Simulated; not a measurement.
# How NaI absorbs and reflects light

Aim: the dielectric function of NaI, and the optical constants that follow from it.

Calculated with an electronic-structure code; DFT, PBE, plane-wave PAW, default files, scalar-relativistic, independent-particle optical response without local fields.

Most raw output is cut from this account.

## (1) The structure

It takes space group Fm-3m (No. 225, cubic). Conventional cell: a = 6.473 Å, b = 6.473 Å, c = 6.473 Å, α = 90.00°, β = 90.00°, γ = 90.00°. I has 6 Na at 3.24 Å nearest. Nearest to Na lie 6 I at 3.24 Å. Farther neighbours and most contacts between anions are not listed.

## (2) Ground state and bands

The self-consistent density comes first; it also tells whether there is a gap, which decides the occupations and the need for a Drude term.

This step: DFT, PBE, plane-wave PAW, default files, scalar-relativistic, ground state.

The input, input.yaml:

```yaml
crystal:
  lattice:
    - [0.0, 3.2364, 3.2364]
    - [3.2364, 0.0, 3.2364]
    - [3.2364, 3.2364, 0.0]
  atoms:
    - { symbol: I, position: [0.5, 0.5, 0.5] }
    - { symbol: Na, position: [0.0, 0.0, 0.0] }
kpoints:
  mp_grid: { grid: [6, 6, 6] }
  band_path:
    path:
      - [[0.0, 0.0, 0.0], [0.5, 0.0, 0.5], [0.5, 0.25, 0.75], [0.375, 0.375, 0.75], [0.0, 0.0, 0.0], [0.5, 0.5, 0.5], [0.625, 0.25, 0.625], [0.5, 0.25, 0.75], [0.5, 0.5, 0.5], [0.375, 0.375, 0.75]]
      - [[0.625, 0.25, 0.625], [0.5, 0.0, 0.5]]
    npoints: 6
scf:
  occupations: { method: fermi_dirac, width: 0.05 }
  n_extra_bands: 6
hamiltonian:
  xc: pbe
  pseudopotentials: { kind: paw }
output:
  forces: true
  stress: true
  populations: true
  write_bands: true
  write_density: true
  write_potential: true
  elf: true
  volumetric_format: npy
```

Started as:

```sh
dft run input.yaml --threads 4 --pin off --max-ram 8192MiB --backend cpu --events-out ev --progress --plain --runs-dir out
```

Wall time 1.1 s (4 threads of Arm Neoverse V1, shared host); peak memory 0.33 GiB; 3.6 s of CPU time.

This step gave:

| Quantity | Value |
| --- | --- |
| free energy | -9001.8826 eV |
| Fermi energy | 4.908 eV |
| gap by band count | 3.644 eV |
| electrons | 26 |
| symmetry operations | 48 |
| pressure | 0.4196 GPa |
| gap on the k-mesh | 3.644 eV |
| volume | 67.80 Å³ |
| gap on the path | 3.644 eV |
| least direct gap on the path | 3.644 eV |

There is a gap, 3.64 eV on the path, so no carriers' term is needed. The cell is left with a pressure of 0.4 GPa, as it stands unrelaxed at this level.

Electronic bands along the path, in eV, zero at the Fermi level; v1 is the highest filled band, c1 the lowest empty one:

| point | v3 | v2 | v1 | c1 | c2 | c3 | c4 |
| --- | --- | --- | --- | --- | --- | --- | --- |
| Γ | -1.88 | -1.88 | -1.88 | 1.77 | 6.09 | 6.09 | 6.09 |
| halfway | -3.09 | -2.28 | -2.28 | 3.41 | 4.49 | 5.72 | 7.37 |
| X | -3.77 | -2.62 | -2.62 | 2.63 | 3.69 | 8.00 | 9.42 |
| halfway | -3.64 | -2.84 | -2.71 | 3.15 | 4.25 | 7.21 | 7.42 |
| W | -3.28 | -3.28 | -2.81 | 3.96 | 5.62 | 5.62 | 6.05 |
| halfway | -3.45 | -3.20 | -2.63 | 3.65 | 4.96 | 6.42 | 6.60 |
| K | -3.51 | -3.21 | -2.47 | 3.35 | 4.82 | 6.83 | 7.37 |
| halfway | -3.29 | -2.46 | -2.03 | 3.77 | 5.27 | 5.51 | 6.31 |
| Γ | -1.88 | -1.88 | -1.88 | 1.77 | 6.09 | 6.09 | 6.09 |
| halfway | -3.16 | -2.02 | -2.02 | 3.06 | 5.64 | 6.12 | 6.12 |
| L | -4.05 | -2.16 | -2.16 | 3.23 | 5.59 | 5.59 | 6.86 |
| halfway | -3.84 | -2.69 | -2.28 | 3.90 | 4.78 | 6.20 | 6.60 |
| U | -3.51 | -3.21 | -2.47 | 3.35 | 4.82 | 6.83 | 7.37 |
| halfway | -3.45 | -3.20 | -2.63 | 3.65 | 4.96 | 6.42 | 6.60 |
| W | -3.28 | -3.28 | -2.81 | 3.96 | 5.62 | 5.62 | 6.05 |
| halfway | -3.78 | -2.79 | -2.36 | 4.27 | 4.43 | 6.42 | 6.42 |
| L | -4.05 | -2.16 | -2.16 | 3.23 | 5.59 | 5.59 | 6.86 |
| halfway | -3.84 | -2.69 | -2.28 | 3.90 | 4.78 | 6.20 | 6.60 |
| K | -3.51 | -3.21 | -2.47 | 3.35 | 4.82 | 6.83 | 7.37 |
| jump to U | -3.51 | -3.21 | -2.47 | 3.35 | 4.82 | 6.83 | 7.37 |
| halfway | -3.71 | -2.82 | -2.58 | 2.87 | 4.00 | 7.61 | 8.36 |
| X | -3.77 | -2.62 | -2.62 | 2.63 | 3.69 | 8.00 | 9.42 |

ELF in the ac plane of the conventional cell at fractional y = 0.000, with atoms of I and Na within 0.2 Å of it. It is the smooth field of the valence electrons, not physical close to the nuclei.

Ten even steps from '0' (0.02) to '9' (0.77), each cell a mean:
```
573069863348982166
640059986678971036
100027998899840001
221003799998510012
886300256654101478
999730000000015899
789961003320048988
468982047662059974
447982165463069863
348982166573069863
678971036640059986
899840001100027998
998510012221003799
654101478886300256
000015899999730000
320048988789961003
662059974468982047
463069863447982165
```

Electrostatic potential energy in the ac plane of the conventional cell at fractional y = 0.000, with atoms of I and Na within 0.2 Å of it. With pseudopotentials it is smooth inside the atoms' cores, unlike the true potential.

Ten even steps from '0' (-42 eV) to '9' (8 eV), each cell a mean:
```
027999669975899850
478999756656999985
889999976678999998
999999999899999999
999999999999999999
889999999999999998
567999987789999865
866899872158999757
985899840017998669
975899850027999669
656999985478999756
678999998889999976
899999999999999999
999999999999999999
999999998889999999
789999865567999987
158999757866899872
017998669985899840
```

## (3) Spectrum

The spectrum is a sum over vertical transitions between filled and empty bands at the fixed density, so many empty bands are needed.

This step: DFT, PBE, plane-wave PAW, default files, scalar-relativistic, independent-particle optical response without local fields.

input.yaml, the sections that differ from step 2:

```yaml
kpoints:
  mp_grid: { grid: [6, 6, 6] }
scf:
  occupations: { method: fixed }
output:
  optics:
    e_range: [0, 22]
    de: 0.05
    sigma: 0.2
    nscf_kmesh: { grid: [10, 10, 10] }
    bands: { spectra_wanted_up_to: 22 }
# crystal, hamiltonian: as in step 2
```

Wall time 8.2 s (4 threads); peak memory 0.72 GiB.

Read-outs, printed or worked out from the files:

| Item | Value |
| --- | --- |
| electronic dielectric constant ε∞, mean over x, y and z (by symmetry where fewer were run) | 3.775 |
| absorption onset, first axis (α over 10⁴ cm⁻¹, or the direct gap if that lies higher) | 3.644 eV |
| main peak of Im epsilon, first axis | 5.985 eV |
| centre of weight of the strongest loss peak in the window | 15.03 eV |
| photocurrent from vertical transitions in a film 500 nm thick on a perfect mirror (two passes), AM1.5G, no front reflection, all carriers collected | 0.2172 mA/cm² |
| least direct gap on the mesh | 3.644 eV |
| bands summed | 47 |
| spectra valid up to | 30.73 eV |
| program's estimate of the k-sum error in Im epsilon | 0.18 % |
| electrons in the f-sum | 17.14 |

The Im ε, any direction has structure finer than the step of the table below, so its rows give means over 1 eV, whole bins alone (the curve runs from 0 to 22 eV). Peaks (eV: height): 6.0: 8.23, 7.4: 7.07.

Table of Im ε, any direction by photon energy; means over each step:

photon energy (eV), Im ε, any direction and a bar:
```
        2       0.00 
        3       0.00 
        4       0.55 ##
        5       2.19 #########
        6       7.25 ##############################
        7       6.06 #########################
        8       5.58 #######################
        9       3.26 #############
       10       1.72 #######
       11       0.87 ####
       12       0.69 ###
       13       0.59 ##
       14       0.55 ##
       15       0.62 ###
       16       0.42 ##
       17       0.33 #
       18       0.23 #
       19       0.15 #
       20       0.15 #
       21       0.13 #
```

Re ε, any direction against photon energy:

| photon energy (eV) | Re ε, any direction |
| --- | --- |
| 0 | 3.78 |
| 1 | 3.84 |
| 2 | 4.05 |
| 3 | 4.53 |
| 4 | 5.63 |
| 5 | 7.41 |
| 6 | 4.39 |
| 7 | 2.81 |
| 8 | -0.310 |
| 9 | -1.86 |
| 10 | -1.42 |
| 11 | -0.739 |
| 12 | -0.238 |
| 13 | 0.0574 |
| 14 | 0.165 |
| 15 | 0.153 |
| 16 | 0.199 |
| 17 | 0.310 |
| 18 | 0.351 |
| 19 | 0.483 |
| 20 | 0.570 |
| 21 | 0.592 |
| 22 | 0.637 |

The loss function −Im 1/ε at q → 0, any direction by energy loss; read off at these points:

energy loss (eV), loss function −Im 1/ε at q → 0, any direction and a bar:
```
        3       0.00 
        4       0.02 
        5       0.03 
        6       0.09 #
        7       0.14 ##
        8       0.18 ###
        9       0.23 ####
       10       0.35 #####
       11       0.67 ##########
       12       1.33 ####################
       13       1.75 ###########################
       14       1.71 ##########################
       15       1.46 ######################
       16       1.97 ##############################
       17       1.61 #########################
       18       1.30 ####################
       19       0.58 #########
       20       0.43 #######
       21       0.35 #####
       22       0.23 ###
```

Table of refractive index n and extinction k by photon energy:

| photon energy (eV) | n | k |
| --- | --- | --- |
| 0 | 1.94 | 0 |
| 1 | 1.96 | 0 |
| 2 | 2.01 | 0 |
| 3 | 2.13 | 0 |
| 4 | 2.38 | 0.127 |
| 5 | 2.74 | 0.277 |
| 6 | 2.62 | 1.57 |
| 7 | 2.14 | 1.34 |
| 8 | 1.60 | 1.69 |
| 9 | 0.953 | 1.66 |
| 10 | 0.639 | 1.35 |
| 11 | 0.439 | 0.965 |
| 12 | 0.485 | 0.688 |
| 13 | 0.559 | 0.505 |
| 14 | 0.602 | 0.445 |
| 15 | 0.640 | 0.506 |
| 16 | 0.573 | 0.359 |
| 17 | 0.617 | 0.267 |
| 18 | 0.620 | 0.184 |
| 19 | 0.703 | 0.105 |
| 20 | 0.761 | 0.0976 |
| 21 | 0.774 | 0.0822 |
| 22 | 0.801 | 0.0585 |

Values under 1 per cm are given as 1. Absorption coefficient, any direction against photon energy:

| photon energy (eV) | absorption coefficient, any direction (1/cm) |
| --- | --- |
| 0.00 | 1 |
| 1.00 | 1 |
| 2.00 | 1 |
| 3.00 | 1 |
| 4.00 | 51351 |
| 5.00 | 1.4e5 |
| 6.00 | 9.6e5 |
| 7.00 | 9.5e5 |
| 8.00 | 1.4e6 |
| 9.00 | 1.5e6 |
| 10.00 | 1.4e6 |
| 11.00 | 1.1e6 |
| 12.00 | 8.4e5 |
| 13.00 | 6.7e5 |
| 14.00 | 6.3e5 |
| 15.00 | 7.7e5 |
| 16.00 | 5.8e5 |
| 17.00 | 4.6e5 |
| 18.00 | 3.4e5 |
| 19.00 | 2.0e5 |
| 20.00 | 2.0e5 |
| 21.00 | 1.8e5 |
| 22.00 | 1.3e5 |

From ε follow the optical constants at some laser and lamp lines:

| wavelength (nm) | n | k | R (%) | 1/α |
| --- | --- | --- | --- | --- |
| 1550 | 1.95 | 0.000 | 10.4 | over 1 mm |
| 1064 | 1.96 | 0.000 | 10.6 | over 1 mm |
| 800 | 1.98 | 0.000 | 10.9 | over 1 mm |
| 450 | 2.09 | 0.000 | 12.5 | over 1 mm |
| 405 | 2.14 | 0.000 | 13.2 | over 1 mm |
| 365 | 2.22 | 0.002 | 14.4 | 14 µm |
| 308 | 2.38 | 0.131 | 16.8 | 187 nm |

Rows near the edge hang on the gap, which this functional as a rule makes too small, and phonon-assisted absorption is left out.

Through 1 µm of it, D65 light comes out colourless (x = 0.315, y = 0.331; 79 % transmitted).

The f-sum over the summed bands holds 17.1 of the cell's 26 electrons outside the frozen cores, 20 of which lie in bands more than 12 eV below the Fermi level, whose transitions come at higher energies. Up to 22 eV the strength has a mean oscillator energy of 7.8 eV, well above the main peak, so higher transitions carry much of it.

## (4) Static response with local fields

Perturbation theory gives the static response with local fields and the functional's kernel, and it needs no empty bands.

This step: DFT, PBE, plane-wave PAW, default files, scalar-relativistic, static field response by perturbation theory with local fields.

input.yaml, the sections that differ from step 3:

```yaml
dielectric: {}
# crystal, kpoints, scf, hamiltonian: as in step 3
# output: removed
```

Run time: 10 s. Hardware: 4 threads; peak memory 0.46 GiB; 36 s of CPU time.

This step gave:

- electronic dielectric constant ε∞, mean over x, y and z (by symmetry where fewer were run): 3.374

ε∞ with local fields:

```
3.37 0.00 0.00
0.00 3.37 0.00
0.00 0.00 3.37
```

Diagonal elements. Born, by row:

| atom | Z*xx (e) | Z*yy (e) | Z*zz (e) |
| --- | --- | --- | --- |
| I1 | -1.2 | -1.2 | -1.2 |
| Na2 | 1.2 | 1.2 | 1.2 |

Mean Born charges are I -1.20 and Na +1.20, against formal valences of -1 and +1. The largest lies a little above its ionic value.

## (5) Summary of results

```json
{
  "gap on the path": "3.64 eV",
  "least direct gap on the path": "3.64 eV",
  "electronic dielectric constant ε∞, mean over x, y and z (by symmetry where fewer were run) (independent particles)": "3.78",
  "absorption onset, first axis (α over 10⁴ cm⁻¹, or the direct gap if that lies higher)": "3.64 eV",
  "main peak of Im epsilon, first axis": "5.98 eV",
  "centre of weight of the strongest loss peak in the window, first axis": "15.0 eV",
  "photocurrent from vertical transitions in a film 500 nm thick on a perfect mirror (two passes), AM1.5G, no front reflection, all carriers collected": "0.217 mA/cm²",
  "electronic dielectric constant ε∞, mean over x, y and z (by symmetry where fewer were run) (static response with local fields)": "3.37"
}
```

**Reading.** At this level (PBE, independent particles) NaI has ε∞ = 3.78 (3.37 with local fields) and n = 1.95 at 1550 nm; absorption sets in near 3.6 eV, and Im ε peaks at 6.0 eV. The gap on the path is direct, 3.64 eV. Absorption passes 10⁴ cm⁻¹ from the direct gap on, 3.64 eV, in the ultraviolet, so the visible is passed. The strongest loss structure up to 22 eV has its centre of weight at 15.0 eV; a free-electron gas of the 17.1 electrons in the f-sum would put its plasmon at 18.7 eV. Distinct maxima of Im ε, read by a parabola through the highest points, lie at 5.98 eV (8.2) and 7.39 eV (7.1). The f-sum over the summed bands holds 17.1 of the cell's 26 electrons outside the frozen cores, 20 of which lie in bands more than 12 eV below the Fermi level, whose transitions come at higher energies. Up to 22 eV the strength has a mean oscillator energy of 7.8 eV, well above the main peak, so higher transitions carry much of it. Through 1 µm of it, D65 light comes out colourless (x = 0.315, y = 0.331; 79 % transmitted). With local fields and the functional's kernel the static response is 3.37 against 3.78 for independent particles (-11 %). In the base spectrum excitons and phonon-assisted transitions are missing, and so are local fields; PBE gaps are as a rule too small, which pulls the onset down and ε∞ up. In the base run ε includes the program's bounded estimate of what the bands above those summed add. Spin-orbit coupling is left out although heavy atoms are present.

[Logs are printed without paths, hosts, clocks, repeated set-up lines and the standing remarks that a program may print on its own settings, such as how far it seeks lower states.]

[Hosts, paths, dates, database ids (printed as entryN), source tags and the programs' standing remarks are cut or masked in the printed files.]
